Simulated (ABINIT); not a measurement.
BeTe (F-43m), treated twice.

The structure is cubic, space group F-43m (No. 216). Conventional cell: a = 5.663 Å, b = 5.663 Å, c = 5.663 Å, α = 90.00°, β = 90.00°, γ = 90.00°. Nearest to Be lie 4 Te at 2.45 Å. Nearest to Te lie 4 Be at 2.45 Å. Farther neighbours and most contacts between anions are not listed.

```xyz
2
Lattice="0.0000 2.8315 2.8315 2.8315 0.0000 2.8315 2.8315 2.8315 0.0000" Properties=species:S:1:pos:R:3 pbc="T T T"
Be    0.0000    0.0000    0.0000
Te    4.2472    4.2472    4.2472
```

The cell and positions are those that the Materials Project relaxed with its own functionals (PBE, PBE+U or r2SCAN), kept fixed. Spin-orbit coupling is left out unless a run names it.

The first (ABINIT, G0W0 on PBE, norm-conserving files, 4×4×4 mesh, 128 bands, screening to 163.3 eV, Godby-Needs plasmon pole) moved the gap on the mesh from 2.03 eV to 3.36 eV.

**Question.** What gap does the second give (ABINIT, evGW0 on PBE, norm-conserving files, 4×4×4 mesh, 128 bands, screening to 163.3 eV, Godby-Needs plasmon pole, carried to self-consistency)?

3.54 eV, that is +0.18 eV from the first. Updating the levels in G widens the gap a little.

The 4×4×4 mesh is coarse for this cell, which bears on the long-range parts of exchange and screening.

The norm-conserving file of at least one element keeps a d shell over frozen s and p shells of the same row. Exchange with those shells is missing from the self-energy, an error of 0.3 to 0.9 eV in cases checked, whose sign depends on which edge lies on those atoms.

Measured cost of this study's runs, whether or not they are used above (ABINIT, PBE, BeTe, 2 atoms, cutoff 38 Ha), all on 8 MPI ranks of Arm Neoverse V2, shared host:

| run | k-mesh | bands | screening cutoff | frequencies | runs | wall time |
| --- | --- | --- | --- | --- | --- | --- |
| SCF | 6×6×6 | – | – | – | 1 | 5.3 s |
| states at fixed density | 4×4×4 | 136 | – | – | 1 | 29 s |
| screening | 4×4×4 | 128 | 6 Ha | plasmon pole | 1 | 12 s |
| G0W0 self-energy | 4×4×4 | 128 | 6 Ha | plasmon pole | 1 | 4.6 s |
| evGW0 self-energy, one cycle | 4×4×4 | 128 | 6 Ha | plasmon pole | 4 | 57 to 58 s each |

Each time is that of one step. Some steps read the files of earlier runs, which need not all be listed here.

[Paths, hosts, dates, memory and timing lines, banners, echoed tables and standing remarks are left out of the program output.]

[Logs are printed without paths, hosts, clocks, repeated set-up lines and the standing remarks that a program may print on its own settings, such as how far it seeks lower states.]

[Runs of the session that timed out or met a known fault of the program may be left out.]

[Hosts, paths, dates, database ids (printed as entryN), source tags and the programs' standing remarks are cut or masked in the printed files.]

[G0W0 gaps are taken among the corrected bands and points alone; a level outside them can change the order at an edge.]

[Where the unnamed code stands beside ABINIT at settings called matched, ABINIT's density can come from a denser mesh and the files from another edition; pairs whose starting gaps differed by over 0.03 eV were left out, so agreement reads better than it is.]
